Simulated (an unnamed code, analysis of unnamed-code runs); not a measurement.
# V_Al in Al2O3 (R-3c), charge 0

Wanted: the geometry of V_Al at charge 0 in Al2O3 (R-3c), and the states that it brings. We take a cell of 80 host atoms with 1 Al taken out.

Method: plane-wave PAW DFT, PBE; relaxation and single points of a defect supercell, in the unnamed code.

**1. Set-up**

The cell holds 79 atoms: 31 Al and 48 O. Cell: a = 10.361 Å, b = 10.361 Å, c = 10.361 Å, α = 55.3°, β = 55.3°, γ = 55.3°. It derives from Al2O3 (space group R-3c). Nearest the centre at fractional (0.426, 0.426, 0.426): O25 at 1.87 Å, O48 at 1.87 Å, O19 at 1.87 Å, O17 at 1.99 Å, O46 at 1.99 Å, O24 at 1.99 Å, Al1 at 2.68 Å, Al32 at 2.82 Å.

Coordinates:

```xyz
79
Lattice="4.8079 2.7758 8.7484 -4.8079 2.7758 8.7484 0.0000 -5.5517 8.7484" Properties=species:S:1:pos:R:3 pbc="T T T"
Al    0.0000    0.0000    8.5020
Al    0.0000    0.0000    1.9407
Al    0.0000    0.0000    4.6206
O     0.9320   -1.3879    5.4678
O     1.6680    0.1132    7.6549
O    -1.6680   -0.1132    5.4678
O     0.7360    1.5011    5.4678
O    -0.7360   -1.5011    7.6549
O    -0.9320    1.3879    7.6549
Al    0.0000   -2.7758   12.8762
Al    0.0000   -2.7758   15.5562
Al    0.0000   -2.7758    6.3149
Al    0.0000   -2.7758    8.9948
O     0.9320   -4.1637    9.8420
O     1.6680   -2.6626   12.0291
O    -1.6680   -2.8890    9.8420
O     0.7360   -1.2747    9.8420
O    -0.7360   -4.2769   12.0291
O    -0.9320   -1.3879   12.0291
Al   -2.4039    1.3879   12.8762
Al   -2.4039    1.3879   15.5562
Al   -2.4039    1.3879    6.3149
Al   -2.4039    1.3879    8.9948
O    -1.4719    0.0000    9.8420
O    -0.7360    1.5011   12.0291
O    -4.0719    1.2747    9.8420
O    -1.6680    2.8890    9.8420
O    -3.1399   -0.1132   12.0291
O    -3.3360    2.7758   12.0291
Al   -2.4039   -1.3879   17.2504
Al   -2.4039   -1.3879   19.9304
Al   -2.4039   -1.3879   10.6891
Al   -2.4039   -1.3879   13.3691
O    -1.4719   -2.7758   14.2162
O    -0.7360   -1.2747   16.4033
O    -4.0719   -1.5011   14.2162
O    -1.6680    0.1132   14.2162
O    -3.1399   -2.8890   16.4033
O    -3.3360    0.0000   16.4033
Al    2.4039    1.3879   12.8762
Al    2.4039    1.3879   15.5562
Al    2.4039    1.3879    6.3149
Al    2.4039    1.3879    8.9948
O     3.3360    0.0000    9.8420
O     4.0719    1.5011   12.0291
O     0.7360    1.2747    9.8420
O     3.1399    2.8890    9.8420
O     1.6680   -0.1132   12.0291
O     1.4719    2.7758   12.0291
Al    2.4039   -1.3879   17.2504
Al    2.4039   -1.3879   19.9304
Al    2.4039   -1.3879   10.6891
Al    2.4039   -1.3879   13.3691
O     3.3360   -2.7758   14.2162
O     4.0719   -1.2747   16.4033
O     0.7360   -1.5011   14.2162
O     3.1399    0.1132   14.2162
O     1.6680   -2.8890   16.4033
O     1.4719    0.0000   16.4033
Al    0.0000    2.7758   17.2504
Al    0.0000    2.7758   19.9304
Al    0.0000    2.7758   10.6891
Al    0.0000    2.7758   13.3691
O     0.9320    1.3879   14.2162
O     1.6680    2.8890   16.4033
O    -1.6680    2.6626   14.2162
O     0.7360    4.2769   14.2162
O    -0.7360    1.2747   16.4033
O    -0.9320    4.1637   16.4033
Al    0.0000    0.0000   21.6246
Al    0.0000    0.0000   24.3046
Al    0.0000    0.0000   15.0633
Al    0.0000    0.0000   17.7433
O     0.9320   -1.3879   18.5904
O     1.6680    0.1132   20.7775
O    -1.6680   -0.1132   18.5904
O     0.7360    1.5011   18.5904
O    -0.7360   -1.5011   20.7775
O    -0.9320    1.3879   20.7775
```

Known beforehand: the electronic dielectric constant, (3.29, 3.29, 3.26), and the static one, (9.66, 9.66, 11.75), from a response run on this crystal (DFPT, PBEsol) at that run's own cell.

The cell's shortest repeat is 9.6 Å.

Spin is on, and the cell's moment is fixed at 3 μB.

**2. Relaxing the atoms, PBE**

Each atom starts 0.05 Å or so off its site in a random direction: a symmetric start keeps its symmetry, and would miss off-centre moves and Jahn–Teller distortions. Forces are taken at the zone centre alone. The moment is locked at 3 μB to get this spin state; other moments, where tried, are runs of their own.

The input, q0_M3.relax_smeared/input.yaml:

```yaml
crystal:
  lattice:
    - [2.40394176, 1.38791642, 4.3742071]
    - [-2.40394176, 1.38791642, 4.3742071]
    - [0.0, -2.77583285, 4.3742071]
  atoms:
    - { symbol: Al, position: [0.64788771, 0.64788771, 0.64788771] }
    - { symbol: Al, position: [0.85211229, 0.85211229, 0.85211229] }
    - { symbol: Al, position: [0.14788771, 0.14788771, 0.14788771] }
    - { symbol: Al, position: [0.35211229, 0.35211229, 0.35211229] }
    - { symbol: O, position: [0.44385086, 0.05614914, 0.75] }
    - { symbol: O, position: [0.94385086, 0.25, 0.55614914] }
    - { symbol: O, position: [0.05614914, 0.75, 0.44385086] }
    - { symbol: O, position: [0.75, 0.44385086, 0.05614914] }
    - { symbol: O, position: [0.25, 0.55614914, 0.94385086] }
    - { symbol: O, position: [0.55614914, 0.94385086, 0.25] }
  supercell: [2, 2, 2]
  defects: [{ vacancy: 1 }]
basis:
  ecutwfc: 420
  xc_grid: 2
hamiltonian:
  xc: pbe
  pseudopotentials: { kind: paw, paw: { folder: soft_1 } }
kpoints:
  mp_grid: { grid: [1, 1, 1] }
magnetization:
  spin_polarized: true
  initial_magnetization: 3
  spin_locking: { lock_magnetization: hard }
scf:
  occupations: { method: fermi_dirac, width: 0.01 }
  max_iter: 80
output:
  forces: true
  charged_corrections: { epsilon: [3.29, 3.29, 3.26], static_epsilon: [9.66, 9.66, 11.75] }
relax:
  f_tol: 0.01
  max_steps: 80
  random_displacement: { amplitude: 0.05, seed: 9089 }
checkpoint:
  write: "../q0_M3.relax_smeared.run"
  compress: false
  write_wavefunctions: true
  write_every: 100000
```

On the command line:

```sh
> dft run input.yaml --threads 4 --pin off --max-ram 7536MiB --backend cpu --events-out ev --progress --plain --runs-dir out
```

Numbers of over 12 decimals in the logs are rounded to 6 here.

The program printed:

```text
[... repeated set-up lines and file paths are left out, and long positions are rounded to six places ...]
Engine: dft, aarch64-unknown-linux-gnu
Pseudopotentials: kind: paw
Pseudopotential: Al, paw, valence charge 3, recommended cutoff 420 eV (normal), soft_1/Al.paw
Pseudopotential: O, paw, valence charge 6, recommended cutoff 420 eV (normal), soft_1/O.paw
Functional definition: PBE
  parameter kappa = 0.804
  parameter beta = 0.066725
  exchange = pbe_x(kappa = kappa, mu = beta*pi^2/3)
  correlation = pbe_c(beta = beta)
Crystal: 79 atoms, lattice volume = 700.532 Å³
Basis set: ecut = 420 eV, 13721 PW (Γ), exchange–correlation on 144×144×144 points (8 copies of the dense FFT grid, shifted against one another)
Bands: 271, of which v1, the nominal top of the filled ones, is band 191 counted from 1 (190 counted from 0)
Symmetry: 1 space group operations
k-points: 1
Non-local potential: Al, projectors of the file, l = 0: 2, l = 1: 2, l = 2: 1
Non-local potential: O, projectors of the file, l = 0: 2, l = 1: 2, l = 2: 1
PAW form: soft (Blöchl's): semilocal exchange-correlation on the pseudo side does not see the compensation charge
PAW one-centre angular grid: Al, 110 points (default); XC on 64 Gauss nodes
PAW one-centre angular grid: O, 110 points (default); XC on 64 Gauss nodes
Initial density: superposition of atomic densities (chi_scale 0.1, normalization cell, long waves kept (reshape's long-wave potential 0.24 eV rms))
Starting moments: Σ|m| = 3 μB on 79 of 79 sites
Initial wavefunctions: pseudopotential atomic-orbital guess
Functional: x = pbe(κ = 0.804, μ = 0.219515), c = pbe(β = 0.066725)
SCF iter   1: F=—  HF=-44031.394389 eV  |F-HF|=—  |Δ(HF+E_count)|=         —  Δρ=6.69e-2 (↑6.37e-2 ↓6.69e-2)  dr2=1.06e2  dr2_m=1.78e0  M=3.000 μB ∫|m|=3.042 μB  β_m=0.30  ethr=3.10e-3  ⟨swp⟩=6.0  Hψ=2298  notcnv=0  defer=100
preconditioner: auto → Kerker (q_TF=auto, 2.465 Å⁻¹)  [metal: Δε(μ)=0.013 eV  Ē_g=17.713 eV  σ=0.010 eV  W_gap=0.31  n_scr=174 (ndim 8)  ℏωp=27.4 eV  f_vac=0.000  D(μ)=45.33/eV (n_scr^D=464)]
spin=Collinear: Kerker preconditioning applied to the charge; magnetization (m = ρ↑ − ρ↓) channel mixes plain (no charge-response kernel on spin).
SCF iter   2: F=—  HF=-44013.042903 eV  |F-HF|=—  |Δ(HF+E_count)|=    1.84e1  Δρ=4.16e-2 (↑3.53e-2 ↓4.16e-2)  dr2=3.81e1  dr2_m=1.28e0  M=3.000 μB ∫|m|=3.059 μB  β_m=0.46  ethr=3.10e-3  ⟨swp⟩=2.0  Hψ=996  notcnv=0  defer=140
SCF iter   3: F=—  HF=-44010.819456 eV  |F-HF|=—  |Δ(HF+E_count)|=    2.22e0  Δρ=5.68e-2 (↑2.00e-2 ↓5.68e-2)  dr2=4.49e1  dr2_m=3.13e0  M=3.000 μB ∫|m|=3.251 μB  β_m=0.37  ethr=3.10e-3  ⟨swp⟩=4.0  Hψ=942  notcnv=0  defer=143
SCF iter   4: F=—  HF=-44005.234009 eV  |F-HF|=—  |Δ(HF+E_count)|=    5.59e0  Δρ=2.99e-2 (↑1.25e-2 ↓2.99e-2)  dr2=9.40e0  dr2_m=1.12e0  M=3.000 μB ∫|m|=3.151 μB  β_m=0.58  ethr=3.10e-3  ⟨swp⟩=3.0  Hψ=930  notcnv=0  defer=149
SCF iter   5: F=—  HF=-44005.546102 eV  |F-HF|=—  |Δ(HF+E_count)|=   3.12e-1  Δρ=2.90e-2 (↑8.54e-3 ↓2.90e-2)  dr2=1.00e1  dr2_m=9.50e-1  M=3.000 μB ∫|m|=3.216 μB  β_m=0.48  ethr=2.47e-3  ⟨swp⟩=2.5  Hψ=924  notcnv=0  defer=149
SCF iter   6: F=—  HF=-44005.059432 eV  |F-HF|=—  |Δ(HF+E_count)|=   4.87e-1  Δρ=2.70e-2 (↑4.31e-3 ↓2.70e-2)  dr2=6.95e0  dr2_m=9.70e-1  M=3.000 μB ∫|m|=3.243 μB  β_m=0.37  ethr=2.47e-3  ⟨swp⟩=2.0  Hψ=663  notcnv=0  defer=151
SCF iter   7: F=—  HF=-44004.759928 eV  |F-HF|=—  |Δ(HF+E_count)|=   3.00e-1  Δρ=2.22e-2 (↑2.08e-3 ↓2.22e-2)  dr2=4.46e0  dr2_m=7.19e-1  M=3.000 μB ∫|m|=3.240 μB  β_m=0.35  ethr=1.83e-3  ⟨swp⟩=2.0  Hψ=520  notcnv=0  defer=151
SCF iter   8: F=—  HF=-44004.540650 eV  |F-HF|=—  |Δ(HF+E_count)|=   2.19e-1  Δρ=8.68e-3 (↑1.30e-3 ↓8.68e-3)  dr2=5.57e-1  dr2_m=1.20e-1  M=3.000 μB ∫|m|=3.183 μB  β_m=0.67  ethr=1.17e-3  ⟨swp⟩=1.5  Hψ=509  notcnv=0  defer=151
SCF iter   9: F=—  HF=-44004.791771 eV  |F-HF|=—  |Δ(HF+E_count)|=   2.51e-1  Δρ=2.22e-2 (↑1.96e-3 ↓2.22e-2)  dr2=4.90e0  dr2_m=7.03e-1  M=3.000 μB ∫|m|=3.261 μB  β_m=0.43  ethr=1.46e-4  ⟨swp⟩=3.0  Hψ=730  notcnv=0  defer=151  recentre
SCF iter  10: F=—  HF=-44004.551057 eV  |F-HF|=—  |Δ(HF+E_count)|=   2.41e-1  Δρ=6.54e-3 (↑6.90e-4 ↓6.54e-3)  dr2=3.43e-1  dr2_m=6.74e-2  M=3.000 μB ∫|m|=3.180 μB  β_m=0.40  ethr=1.46e-4  ⟨swp⟩=2.5  Hψ=932  notcnv=0  defer=150
SCF iter  11: F=—  HF=-44004.549702 eV  |F-HF|=—  |Δ(HF+E_count)|=   1.36e-3  Δρ=5.42e-3 (↑4.26e-4 ↓5.42e-3)  dr2=2.86e-1  dr2_m=4.57e-2  M=3.000 μB ∫|m|=3.181 μB  β_m=0.30  ethr=9.00e-5  ⟨swp⟩=2.0  Hψ=395  notcnv=0  defer=150
SCF iter  12: F=—  HF=-44004.543963 eV  |F-HF|=—  |Δ(HF+E_count)|=   5.74e-3  Δρ=2.71e-3 (↑3.74e-4 ↓2.71e-3)  dr2=5.81e-2  dr2_m=1.21e-2  M=3.000 μB ∫|m|=3.184 μB  β_m=0.30  ethr=7.50e-5  ⟨swp⟩=1.5  Hψ=393  notcnv=0  defer=150
SCF iter  13: F=—  HF=-44004.547635 eV  |F-HF|=—  |Δ(HF+E_count)|=   3.67e-3  Δρ=3.36e-3 (↑3.18e-4 ↓3.36e-3)  dr2=1.13e-1  dr2_m=1.71e-2  M=3.000 μB ∫|m|=3.182 μB  β_m=0.23  ethr=1.52e-5  ⟨swp⟩=2.0  Hψ=694  notcnv=0  defer=150
SCF iter  14: F=—  HF=-44004.545200 eV  |F-HF|=—  |Δ(HF+E_count)|=   2.44e-3  Δρ=1.61e-3 (↑2.48e-4 ↓1.61e-3)  dr2=2.27e-2  dr2_m=4.24e-3  M=3.000 μB ∫|m|=3.183 μB  β_m=0.46  ethr=1.52e-5  ⟨swp⟩=2.0  Hψ=394  notcnv=0  defer=150
SCF iter  15: F=—  HF=-44004.545126 eV  |F-HF|=—  |Δ(HF+E_count)|=   7.44e-5  Δρ=1.17e-3 (↑1.03e-4 ↓1.17e-3)  dr2=1.03e-2  dr2_m=2.26e-3  M=3.000 μB ∫|m|=3.184 μB  β_m=0.36  ethr=5.95e-6  ⟨swp⟩=2.0  Hψ=400  notcnv=0  defer=150
SCF iter  16: F=—  HF=-44004.545243 eV  |F-HF|=—  |Δ(HF+E_count)|=   1.17e-4  Δρ=1.32e-3 (↑5.14e-5 ↓1.32e-3)  dr2=1.61e-2  dr2_m=2.77e-3  M=3.000 μB ∫|m|=3.185 μB  β_m=0.31  ethr=2.69e-6  ⟨swp⟩=1.5  Hψ=536  notcnv=0  defer=150
SCF iter  17: F=—  HF=-44004.544977 eV  |F-HF|=—  |Δ(HF+E_count)|=   2.66e-4  Δρ=5.87e-4 (↑4.33e-5 ↓5.87e-4)  dr2=3.05e-3  dr2_m=5.65e-4  M=3.000 μB ∫|m|=3.185 μB  β_m=0.66  ethr=2.69e-6  ⟨swp⟩=1.0  Hψ=392  notcnv=0  defer=150
SCF iter  18: F=—  HF=-44004.545006 eV  |F-HF|=—  |Δ(HF+E_count)|=   2.89e-5  Δρ=5.95e-4 (↑2.48e-5 ↓5.95e-4)  dr2=3.31e-3  dr2_m=5.66e-4  M=3.000 μB ∫|m|=3.185 μB  β_m=0.69  ethr=8.01e-7  ⟨swp⟩=1.5  Hψ=393  notcnv=0  defer=150
SCF iter  19: F=—  HF=-44004.544996 eV  |F-HF|=—  |Δ(HF+E_count)|=   9.21e-6  Δρ=3.97e-4 (↑3.88e-5 ↓3.97e-4)  dr2=1.33e-3  dr2_m=2.28e-4  M=3.000 μB ∫|m|=3.185 μB  β_m=0.46  ethr=8.01e-7  ⟨swp⟩=1.0  Hψ=392  notcnv=0  defer=150
SCF iter  20: F=—  HF=-44004.545503 eV  |F-HF|=—  |Δ(HF+E_count)|=   5.07e-4  Δρ=9.64e-5 (↑1.63e-5 ↓9.64e-5)  dr2=8.26e-5  dr2_m=1.48e-5  M=3.000 μB ∫|m|=3.185 μB  β_m=0.42  ethr=3.49e-7  ⟨swp⟩=1.5  Hψ=687  notcnv=0  defer=150
[...]
relax step   7: F+E_penalty+E_count = -44007.66522580 eV  Δ(F+E_penalty+E_count) = -6.575e-4 eV  max|allowed force component| = 1.566e-2 eV/Å  Δτ_max = 0.0042 Å  (14 SCF iters, accepted)
SCF iter   1: F=—  HF=-44007.665253 eV  |F-HF|=—  |Δ(HF+E_count)|=         —  Δρ=1.30e-3 (↑9.54e-5 ↓1.30e-3)  dr2=1.50e-2  dr2_m=2.70e-3  M=3.000 μB ∫|m|=3.223 μB  β_m=0.30  ethr=1.97e-5  ⟨swp⟩=4.0  Hψ=892  notcnv=0  defer=150
SCF iter   2: F=—  HF=-44007.668999 eV  |F-HF|=—  |Δ(HF+E_count)|=   3.75e-3  Δρ=3.79e-3 (↑2.57e-4 ↓3.79e-3)  dr2=1.41e-1  dr2_m=2.10e-2  M=3.000 μB ∫|m|=3.225 μB  β_m=0.19  ethr=3.94e-6  ⟨swp⟩=2.0  Hψ=634  notcnv=0  defer=150  recentre
SCF iter   3: F=—  HF=-44007.664871 eV  |F-HF|=—  |Δ(HF+E_count)|=   4.13e-3  Δρ=3.95e-4 (↑8.74e-5 ↓3.95e-4)  dr2=1.38e-3  dr2_m=2.57e-4  M=3.000 μB ∫|m|=3.222 μB  β_m=0.16  ethr=3.94e-6  ⟨swp⟩=2.0  Hψ=438  notcnv=0  defer=150
SCF iter   4: F=—  HF=-44007.664840 eV  |F-HF|=—  |Δ(HF+E_count)|=   3.07e-5  Δρ=1.58e-4 (↑8.13e-5 ↓1.58e-4)  dr2=1.76e-4  dr2_m=5.52e-5  M=3.000 μB ∫|m|=3.222 μB  β_m=0.19  ethr=3.61e-7  ⟨swp⟩=1.0  Hψ=392  notcnv=0  defer=150
SCF iter   5: F=—  HF=-44007.664842 eV  |F-HF|=—  |Δ(HF+E_count)|=   2.43e-6  Δρ=1.58e-4 (↑4.92e-5 ↓1.58e-4)  dr2=2.16e-4  dr2_m=4.61e-5  M=3.000 μB ∫|m|=3.222 μB  β_m=0.23  ethr=4.61e-8  ⟨swp⟩=2.0  Hψ=643  notcnv=0  defer=150
SCF iter   6: F=—  HF=-44007.664826 eV  |F-HF|=—  |Δ(HF+E_count)|=   1.61e-5  Δρ=3.73e-5 (↑2.18e-5 ↓3.73e-5)  dr2=1.44e-5  dr2_m=2.97e-6  M=3.000 μB ∫|m|=3.222 μB  β_m=0.22  ethr=4.61e-8  ⟨swp⟩=1.0  Hψ=392  notcnv=0  defer=150
SCF iter   7: F=—  HF=-44007.665373 eV  |F-HF|=—  |Δ(HF+E_count)|=   5.47e-4  Δρ=1.94e-5 (↑1.21e-5 ↓1.94e-5)  dr2=3.51e-6  dr2_m=3.68e-7  M=3.000 μB ∫|m|=3.222 μB  β_m=0.32  ethr=3.77e-9  ⟨swp⟩=2.5  Hψ=617  notcnv=0  defer=150
SCF iter   8: F=—  HF=-44007.665373 eV  |F-HF|=—  |Δ(HF+E_count)|=   4.55e-8  Δρ=1.07e-5 (↑6.47e-6 ↓1.07e-5)  dr2=1.35e-6  dr2_m=1.29e-7  M=3.000 μB ∫|m|=3.222 μB  β_m=0.33  ethr=9.23e-10  ⟨swp⟩=1.5  Hψ=393  notcnv=0  defer=150
SCF iter   9: F=—  HF=-44007.665373 eV  |F-HF|=—  |Δ(HF+E_count)|=   9.55e-9  Δρ=6.28e-6 (↑2.68e-6 ↓6.28e-6)  dr2=4.55e-7  dr2_m=4.93e-8  M=3.000 μB ∫|m|=3.222 μB  β_m=0.38  ethr=3.55e-10  ⟨swp⟩=2.5  Hψ=592  notcnv=0  defer=150
SCF iter  10: F=—  HF=-44007.665373 eV  |F-HF|=—  |Δ(HF+E_count)|=   2.68e-8  Δρ=8.22e-6 (↑9.66e-7 ↓8.22e-6)  dr2=5.76e-7  dr2_m=1.07e-7  M=3.000 μB ∫|m|=3.222 μB  β_m=0.46  ethr=1.19e-10  ⟨swp⟩=2.5  Hψ=577  notcnv=0  defer=150
SCF iter  11: F=—  HF=-44007.665373 eV  |F-HF|=—  |Δ(HF+E_count)|=   6.69e-9  Δρ=6.98e-6 (↑6.81e-7 ↓6.98e-6)  dr2=4.41e-7  dr2_m=7.37e-8  M=3.000 μB ∫|m|=3.222 μB  β_m=0.73  ethr=1.19e-10  ⟨swp⟩=1.0  Hψ=392  notcnv=0  defer=150
SCF iter  12: F=—  HF=-44007.665373 eV  |F-HF|=—  |Δ(HF+E_count)|=   4.50e-8  Δρ=1.23e-5 (↑1.18e-6 ↓1.23e-5)  dr2=1.48e-6  dr2_m=2.20e-7  M=3.000 μB ∫|m|=3.222 μB  β_m=0.44  ethr=1.16e-10  ⟨swp⟩=2.0  Hψ=458  notcnv=0  defer=150  recentre
SCF iter  13: F=—  HF=-44007.665373 eV  |F-HF|=—  |Δ(HF+E_count)|=   4.95e-8  Δρ=4.38e-6 (↑4.19e-7 ↓4.38e-6)  dr2=1.84e-7  dr2_m=2.92e-8  M=3.000 μB ∫|m|=3.222 μB  β_m=0.31  ethr=1.16e-10  ⟨swp⟩=2.0  Hψ=413  notcnv=0  defer=150
SCF iter  14: F=-44007.665373 eV  HF=-44007.665373 eV  |F-HF|=5.42e-9  |Δ(HF+E_count)|=   4.07e-9  Δρ=8.79e-7 (↑1.85e-7 ↓8.79e-7)  dr2=7.58e-9  dr2_m=1.23e-9  M=3.000 μB ∫|m|=3.222 μB  ethr=2.62e-11  ⟨swp⟩=3.0  Hψ=935  notcnv=0
SCF 8 converged in 14 iterations: F = -44007.665373 eV  dr2 = 7.58e-9
relax step   8: F+E_penalty+E_count = -44007.66537294 eV  Δ(F+E_penalty+E_count) = -1.471e-4 eV  max|allowed force component| = 9.427e-3 eV/Å  Δτ_max = 0.0033 Å  (14 SCF iters, accepted)
NSCF: frozen V_eff on 1 k-points
the band table was solved once a step of the walk had ended and its energy, with any forces and stress, was formed, with the checks that follow a solve (2606 applications of the Hamiltonian). They found nothing against the state; [...]
SCF converged after 14 iterations
Stability checked in part: among states of this total moment the steps that led to this state did not find it unstable. No probe was made; neither looks for a lower state of another moment (fixed_total_moment; see scf.lower_state_search)
Magnetization: 3.0000 μB (192.0000 up, 189.0000 down)
Absolute magnetization: 3.2237 μB (∫|ρ↑−ρ↓|, with the PAW one-centre terms)
Spin contamination: 0.0062 ħ² per cell (⟨S²⟩ above its minimum at these occupations)
Per-site moments (μB) at R_I (Å): [(-0.00176819, 0.782665), (-0.000211942, 0.770565), (-3.5931999900720394e-5, 0.771185), [... 76 left out ...]
Free energy (F): -44007.665373 eV
Harris-Foulkes:  -44007.665373 eV  (|F-HF|=5.42e-9)
Internal energy: -44007.662950 eV  (E = F + TS)
E sigma→0 (E₀):  -44007.664162 eV
Entropy (-TS):   -0.002423 eV (-0.031 meV/atom)
Fermi energy:    7.354061 (↑ 10.025323, ↓ 7.354061) eV
--- Per-component energies (eV) ---
  E_band       = 291.901717
  E_kinetic    = 9053.117541
  E_local      = -16167.471794  (includes V_loc(G=0)·N_el)
  E_nonlocal   = 2796.128104
  E_hartree    = 6111.194823
  E_xc         = -4681.558931
  E_vxc        = -5394.511000  (∫ρ·V_xc dr)
  E_paw        = -22385.571368  (= ΣΔE_a)
  E_vpaw       = -2217.788505  (= ΣTr[D̂ρ^β])
  E_aug_tail   = 0.037851  (compensation charges beyond the density's cutoff)
  E_ewald      = -18733.539175
  E_smearing   = -0.002423  (= −TS)
  E_closure    = 0.000000  (closes the sum)
  Σ components = -44007.665373   (vs F -44007.665373, Δ=0.00e0)
--- Forces (eV/Å), atoms counted from 1 ---
  atom   1  Al    -0.00001107    -0.00128210     0.00524823
  atom   2  Al    -0.00348811     0.00272680    -0.00446366
  [... 14 atoms left out ...]
  atom  17  O      0.00310432     0.00377168     0.00118445
  [... 1 atom left out ...]
  atom  19  O      0.00387419     0.00386369     0.00037931
  [... 4 atoms left out ...]
  atom  24  O     -0.00028111    -0.00633284    -0.00011375
  atom  25  O      0.00098447    -0.00385968    -0.00567554
  [... 6 atoms left out ...]
  atom  32  Al     0.00321396     0.00721662    -0.00942734
  [... 13 atoms left out ...]
  atom  46  O     -0.00218564     0.00270699    -0.00043620
  [... 1 atom left out ...]
  atom  48  O     -0.00298114    -0.00210315     0.00530745
  [... 3 atoms left out ...]
  atom  52  Al    -0.00485830    -0.00179828    -0.00926459
  [... 9 atoms left out ...]
  atom  62  Al     0.00325488    -0.00154253    -0.00459412
  [... 17 atoms left out ...]
  max |Σ_I F_I| component: 1.60e-5 eV/Å
--- Band table (eV) ---
  k-point 0 ↑: bands = ["-11.9993", "-11.1059", "-11.0300", "-11.0293", [... 263 left out ...] "20.0223", "20.0226", "20.0335", "20.1444"]
  k-point 0 ↓: bands = ["-11.9392", "-11.0118", "-10.9969", "-10.9402", [... 263 left out ...] "20.0396", "20.0400", "20.0667", "20.1643"]
--- Relaxed structure (8 steps of the walk, 7 accepted, 0 SCFs on fresh bases) ---
  F+E_penalty+E_count = -44007.66537294 eV   max|allowed force component| = 9.427e-3 eV/Å
  atoms:
    - { symbol: Al, position: [0.330387, 0.329267, 0.330426] }
    - { symbol: Al, position: [0.074315, 0.073139, 0.074320] }
    [... 14 atoms left out ...]
    - { symbol: O, position: [0.370051, 0.208167, 0.534636] }
    [... 1 atom left out ...]
    - { symbol: O, position: [0.259182, 0.474260, 0.644026] }
    [... 4 atoms left out ...]
    - { symbol: O, position: [0.209309, 0.533482, 0.370088] }
    - { symbol: O, position: [0.475445, 0.642820, 0.259248] }
    [... 6 atoms left out ...]
    - { symbol: Al, position: [0.084066, 0.569648, 0.566716] }
    [... 13 atoms left out ...]
    - { symbol: O, position: [0.534625, 0.368898, 0.209338] }
    [... 1 atom left out ...]
    - { symbol: O, position: [0.643972, 0.258142, 0.475301] }
    [... 3 atoms left out ...]
    - { symbol: Al, position: [0.566671, 0.082999, 0.570783] }
    [... 9 atoms left out ...]
    - { symbol: Al, position: [0.570773, 0.565532, 0.084121] }
    [... 17 atoms left out ...]
```

Run time: 96 s. Hardware: 4 threads of Arm Neoverse V2, shared host; peak memory 1.4 GiB.

(Continued in part 2 of 2.)

[Logs are printed without paths, hosts, clocks, repeated set-up lines and the standing remarks that a program may print on its own settings, such as how far it seeks lower states.]

[Hosts, paths, dates, database ids (printed as entryN), source tags and the programs' standing remarks are cut or masked in the printed files.]

[A defect's name tells the site on which it was built; relaxed atoms can leave that site.]

[For some hosts the program warned that the k-mesh of the response run may be too coarse for force constants and the static dielectric constant; such warnings are not shown here.]
